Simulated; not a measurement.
# The (100) face of rock-salt MgO (16-atom slab): surface electronic structure, part 2 of 3

How far below the vacuum do the levels of the (100) face of rock-salt MgO (16-atom slab) lie, and where along the normal do they sit?

DFT, PBEsol, plane-wave PAW, scalar-relativistic; PAW set soft_1.

So far: Starting point; Relaxation; Bands by layer.

## (3) Bands by layer (continued)

A(k,E), total over k along the path and E. Zero: valence-band maximum.

Values in eV⁻¹, 12 rows by 16 columns, each cell a mean:
```
 0.0  1.1  1.6  2.0  1.6  2.5  1.5  1.8  1.5  1.5  1.2  1.5  2.0  1.6  2.6  1.4
 0.0  0.1  1.0  2.2  2.3  1.7  1.1  0.1  0.2  0.1  0.1  1.4  2.1  2.4  1.6  0.9
 0.0  0.0  0.7  1.2  1.2  1.4  0.1  0.0  0.0  0.0  0.0  0.5  1.3  1.2  1.2  0.1
 0.0  0.0  0.1  0.8  1.6  0.3  0.0  0.0  0.0  0.0  0.0  0.1  0.9  1.5  0.2  0.0
 0.0  0.0  0.1  0.1  0.1  0.1  0.1  0.1  0.0  0.0  0.0  0.1  0.1  0.1  0.1  0.1
 0.1  0.1  0.1  0.2  0.2  0.2  0.1  0.1  0.1  0.1  0.1  0.1  0.2  0.2  0.2  0.1
 0.3  0.3  0.8  2.9  4.4  2.8  1.4  1.0  0.4  0.3  0.4  0.9  3.1  4.3  2.5  1.3
 3.8  6.4  7.5  9.2  9.9  8.9  9.9 10.1  8.7  6.7  7.3  8.7  9.3  9.8  8.9 10.0
 8.4  5.3  5.8  4.8  2.8  4.0  2.3  2.6  4.3  5.5  6.0  4.6  4.3  3.0  3.7  2.4
 4.9  7.1  6.1  2.6  2.0  3.2  2.7  1.9  3.8  6.2  3.0  4.5  2.6  2.0  3.4  2.4
 3.3  1.6  0.6  1.2  1.5  1.8  4.2  4.8  3.4  2.0  4.0  2.0  1.3  1.5  2.1  4.4
 0.1  0.1  0.1  0.1  0.1  0.1  0.2  0.3  0.2  0.1  0.2  0.1  0.1  0.1  0.1  0.3
```
Columns: k along the path (Å⁻¹) from 0 to 5.95 (not evenly spaced); rows upwards: E (eV) from -5.82 to 7.58.

A(k,E), top over k along the path and E. Zero: valence-band maximum.

Ten even steps from '0' (0.00 eV⁻¹) to '9' (3.38 eV⁻¹), each cell a mean:
```
002001000011010002321010001101
000200111110233331000011111103
000020100100100000001101001010
000011011002000000000200110110
000002100020000000000020000200
000000210210000000000002112000
000000023100000000000000320000
000000000000000000000000000000
000000000000000000000000000000
000000000000000000000000000000
000000000000000000000000000000
000000000000000000000000000000
000013477654332000000135775443
444566777668999854446767776799
455545666642334665687456665323
754455311231111244543332113211
333343111122000023201231112210
335642211123111345433321112321
443111111123344432444211111234
000000000001333100000000000023
000000000000000000000000000000
000000000000000000000000000000
```
Columns: k along the path (Å⁻¹) from 0 to 5.95 (not evenly spaced); rows upwards: E (eV) from -5.82 to 7.58.

A(k,E), middle over k along the path and E. Zero: valence-band maximum.

Ten even steps from '_' (0.0 eV⁻¹) to '@' (5.7 eV⁻¹), each cell a mean:
```
__________..________..::____________________..________....__
____________..______..______________________..______....____
__________________..__________________________..____..______
______________....______________________________....________
____________________________________________________________
____________________________________________________________
____________________________________________________________
____________________________________________________________
____________________________________________________________
____________________________________________________________
____________________________________________________________
____________________________________________________________
__________::==++++==--..____________________::==++++==::..__
____..==**++++**++++**@@@@@@@@++==::..::++**++++++++++##@@@@
**%%%%++--==********==----::--******##****====******++----::
++==::::--==--....::::....::::::--::--**--::--::....--....::
::::::::--::........::..______..::----__..::::........::..__
::----**==::..........::..____..::--..__..::..........::::__
==++++--::::::::::::--::::::::--++++****++==--::::::----::::
..____________________::----==::______....____________..----
____________________________________________________________
____________________________________________________________
```
Columns: k along the path (Å⁻¹) from 0 to 5.95 (not evenly spaced); rows upwards: E (eV) from -5.82 to 7.58.

Peaks of A(k,E) at the labelled points: for each region the eleven nearest the zero at most, each over 6 % of that point's highest, and the highest may be left out; weight and spread sum the levels within three half widths or 0.3 eV, so near peaks share levels. Peaks of the spectral function, the first 40 of 131 rows:

```csv
point,weight on,E (eV),A (1/eV),weight near the peak,rms spread of levels (eV)
"(½,0)",total,-4,8.019,4,0.102
"(½,0)",total,-3.82,8.374,4,0.102
"(½,0)",total,-3.48,7.602,2,0
"(½,0)",total,-3.04,7.273,2,0
"(½,0)",total,-2.54,7.422,2,0
"(½,0)",total,-2.08,8.204,2,0
"(½,0)",total,-1.7,17.21,10,0.13
"(½,0)",total,-1.44,16.25,10,0.13
"(½,0)",total,-0.58,6.726,2,0
"(½,0)",top,-3.82,2.07,0.747,0.09
"(½,0)",top,-3.48,2.306,0.634,0
"(½,0)",top,-3.04,1.816,0.496,0
"(½,0)",top,-2.54,1.755,0.463,0
"(½,0)",top,-2.08,2.517,0.657,0
"(½,0)",top,-1.7,4.377,2.017,0.116
"(½,0)",top,-0.58,3.192,0.985,0
"(½,0)",middle,-4.02,4.535,1.803,0.092
"(½,0)",middle,-3.48,2.687,0.698,0
"(½,0)",middle,-3.04,2.864,0.796,0
"(½,0)",middle,-2.54,2.594,0.69,0
"(½,0)",middle,-2.08,2.781,0.649,0
"(½,0)",middle,-1.7,6.203,4.456,0.134
"(½,0)",middle,-1.42,8.774,3.426,0.098
Γ,total,-3.72,3.813,2,0.134
Γ,total,-3.28,3.597,1,0
Γ,total,-2.66,3.543,1,0
Γ,total,-1.98,3.809,1,0
Γ,total,-1.28,13.4,7,0.134
Γ,total,-0.98,10.27,7,0.194
Γ,total,-0.72,12.35,7,0.202
Γ,total,-0.44,10.29,8,0.217
Γ,total,-0.2,14.38,9,0.161
Γ,total,-0.06,14.53,7,0.094
Γ,total,3.76,6.182,2,0.021
Γ,top,-3.98,0.445,0.347,0.119
Γ,top,-3.72,0.909,0.347,0.119
Γ,top,-3.28,1.049,0.3,0
Γ,top,-2.66,0.919,0.26,0
Γ,top,-1.98,0.964,0.256,0
Γ,top,-1.18,2.896,1.66,0.137
```

The DOS has structure finer than the step of the table below, so its rows give means over 1 eV, whole bins alone (the curve runs from -18.9 to 9.01 eV). Peaks (eV: height): total -15.7: 20.2, -3.7: 15.6, -0.6: 21.2, 8.3: 6.22; O 2p -3.7: 13.2, -0.6: 20.7; Mg 3s -16.1: 1.15, -3.7: 1.82, 7.7: 1.85, 8.2: 2.00; Mg 3p* 6.5: 2.05, 7.2: 1.84, 8.3: 3.74, 8.8: 3.59; O 2s -15.7: 19.4.

* holds the states left over by the projection beside any projected weight of its own. The DOS by E, zero at the valence-band maximum; means over each step; values in states/eV/cell:

```csv
E (eV),total,O 2p,Mg 3s,Mg 3p*,O 2s
-18,0,0,0,0,0
-17,1.28,0.00281,0.413,1.8e-4,0.867
-16,11.2,0.0291,0.960,0.00156,10.2
-15,3.51,0.00682,0.111,3.0e-4,3.37
-14,0,0,0,0,0
-13,0,0,0,0,0
-12,0,0,0,0,0
-11,0,0,0,0,0
-10,0,0,0,0,0
-9,0,0,0,0,0
-8,0,0,0,0,0
-7,0,0,0,0,0
-6,0,0,0,0,0
-5,0.116,0.0889,0.0256,6.8e-4,5.4e-4
-4,7.64,6.36,1.03,0.147,0.103
-3,7.49,6.34,0.781,0.186,0.185
-2,8.52,7.86,0.292,0.287,0.0814
-1,18.6,18.0,0.144,0.445,0.0392
0,5.60,5.49,0.0131,0.0901,0.00538
1,0,0,0,0,0
2,0,0,0,0,0
3,1.5e-4,0,7.7e-5,3.6e-5,2.9e-5
4,0.461,0.0399,0.216,0.145,0.0604
5,0.914,0.0805,0.373,0.380,0.0798
6,1.90,0.135,0.597,1.03,0.137
7,2.92,0.234,0.918,1.56,0.203
8,4.91,0.386,1.59,2.67,0.264
```

Sums over each group's atoms; a table of it gives point samples, which can step over narrow peaks. Table of DOS of the group by E, zero at the valence-band maximum; 7 of 15 lines; values in states/eV:

```csv
E (eV),other layers: O 2p,middle: O 2p,layer 2: O 2p,layer 3: O 2p,layer 1: O 2p,other layers: Mg 3s,middle: Mg 3s
-18,0,0,0,0,0,0,0
-16,0.0123,0.0100,0.00469,0.00454,0.00307,0.406,0.299
-14,0,0,0,0,0,0,0
-12,0,0,0,0,0,0,0
-10,0,0,0,0,0,0,0
-8,0,0,0,0,0,0,0
-6,0,0,0,0,0,0,0
-4,1.90,1.70,0.789,0.950,0.162,0.352,0.270
-2,2.77,1.82,0.709,0.948,1.11,0.121,0.0486
0,1.06,0.552,0.294,0.283,0.478,0.00116,7.0e-5
2,0,0,0,0,0,0,0
4,0.0221,0.00127,0.00873,0.00146,0.0119,0.137,0.00133
6,0.0568,0.0204,0.0100,0.00829,0.0385,0.256,0.0780
8,0.138,0.0890,0.0468,0.0489,0.0426,0.581,0.326
```

Simulated valence spectra by photon energy, shown to 13 eV, since a deeper line would dwarf them at some energies; the 100 % can be that line's tail at the edge; this run's widths, added to any smearing of the DOS itself: Gaussian 0.35 eV, Lorentzian 0.2 eV plus 0.08 an eV of depth. Intensity against binding energy, zero at the valence-band maximum; values in % of the maximum within 13 eV:

```csv
binding energy (eV),21.2 eV,150 eV,1253.6 eV,1486.7 eV,5414.7 eV
-1.0,2.65,2.80,4.53,4.81,3.93
-0.5,5.66,5.85,7.57,7.80,5.19
0.0,30.4,31.4,30.5,29.9,12.5
0.5,93.8,95.8,90.9,88.5,33.0
1.0,94.6,91.6,98.9,97.4,41.5
1.5,71.2,70.3,81.9,82.4,45.1
2.0,46.3,46.8,63.2,65.4,46.3
2.5,34.0,34.7,57.8,61.6,53.1
3.0,35.8,37.6,72.2,78.6,77.0
3.5,45.2,45.5,91.5,99.9,99.9
4.0,29.5,28.6,61.2,67.0,68.7
4.5,11.0,10.8,25.8,28.6,30.7
5.0,4.07,4.25,11.7,13.0,14.3
5.5,2.14,2.43,8.14,9.20,10.4
6.0,1.38,1.74,7.11,8.12,9.42
6.5,0.982,1.39,6.89,7.92,9.39
7.0,0.743,1.21,7.05,8.15,9.83
7.5,0.586,1.11,7.49,8.69,10.6
8.0,0.475,1.07,8.16,9.49,11.7
8.5,0.394,1.08,9.06,10.6,13.1
9.0,0.333,1.12,10.2,12.0,14.9
9.5,0.285,1.21,11.8,13.8,17.2
10.0,0.247,1.34,13.7,16.1,20.2
10.5,0.216,1.53,16.3,19.1,24.0
11.0,0.191,1.80,19.8,23.2,29.2
11.5,-,2.18,24.6,28.8,36.2
12.0,-,2.73,31.3,36.8,46.3
12.5,-,3.58,41.4,48.6,61.2
```

Maxima picked by a test of local sharpness, so broad peaks and shoulders can be missing; peaks within 0.45 eV of a curve's cut are left out. Valence peaks, by row:

```csv
photon energy (eV),binding energy (eV),height (% of the maximum within 13 eV),main shell,its share (%)
21.2,3.469,45.29,O 2p,98.96
21.2,0.6687,100,O 2p,99.94
150,15.62,55.38,O 2s,98.89
150,3.469,45.78,O 2p,93.05
150,0.6187,100,O 2p,99.22
1254,15.72,686.9,O 2s,98.49
1254,3.469,91.64,O 2p,45.21
1254,0.8187,100,O 2p,90.08
1487,15.72,806.8,O 2s,98.42
1487,3.469,100,O 2p,39.68
1487,0.8687,97.92,O 2p,87.46
5415,15.72,1022,O 2s,97.91
5415,3.469,100,Mg 3s,52.62
```

The planar mean, electrostatic potential oscillates, so the rows of the table below give means over windows of 2.14 Å about each position, cut where the curve ends. Its maxima inside the range that stand out by 2 % of the span (Å: eV): 9.1: 2.11, 11.1: 2.24, 13.2: 2.25, 15.4: 2.26, 17.5: 2.25, 19.7: 2.24, 21.6: 2.11. Its minima: 8.0: -16.3, 10.1: -16.5, 12.2: -16.4, 14.4: -16.3, 16.4: -16.3, 18.5: -16.4, 20.6: -16.5, 22.8: -16.3.

From the valence-band maximum. The planar mean, electrostatic potential by z; means over each step:

z (Å), planar mean, electrostatic potential (eV) and a bar from the least value:
```
     1.07        5.2 ##############################
     3.21        5.2 ##############################
     5.35        5.2 ##############################
     7.49       -4.5 ####
     9.63       -5.8 
    11.77       -5.7 
    13.91       -5.7 
    16.05       -5.7 
    18.19       -5.7 
    20.33       -5.7 
    22.47       -5.6 #
    24.61        4.7 ############################
    26.75        5.2 ##############################
    28.89        5.2 ##############################
```

The run (SCF, states at listed k-points and DOS, PBEsol, MgO, 16 atoms, k-mesh 12×12×1, cutoff 420 eV) took 31 s on 4 threads of Arm Neoverse V1, shared host.

[end of part 2 of 3]

[Logs are printed without paths, hosts, clocks, repeated set-up lines and the standing remarks that a program may print on its own settings, such as how far it seeks lower states.]

[Hosts, paths, dates, database ids (printed as entryN), source tags and the programs' standing remarks are cut or masked in the printed files.]

[Maps of the electrostatic potential energy from the program leave out the sawtooth potential of an applied field or a dipole correction, so their vacuum need not be flat; work functions include it.]
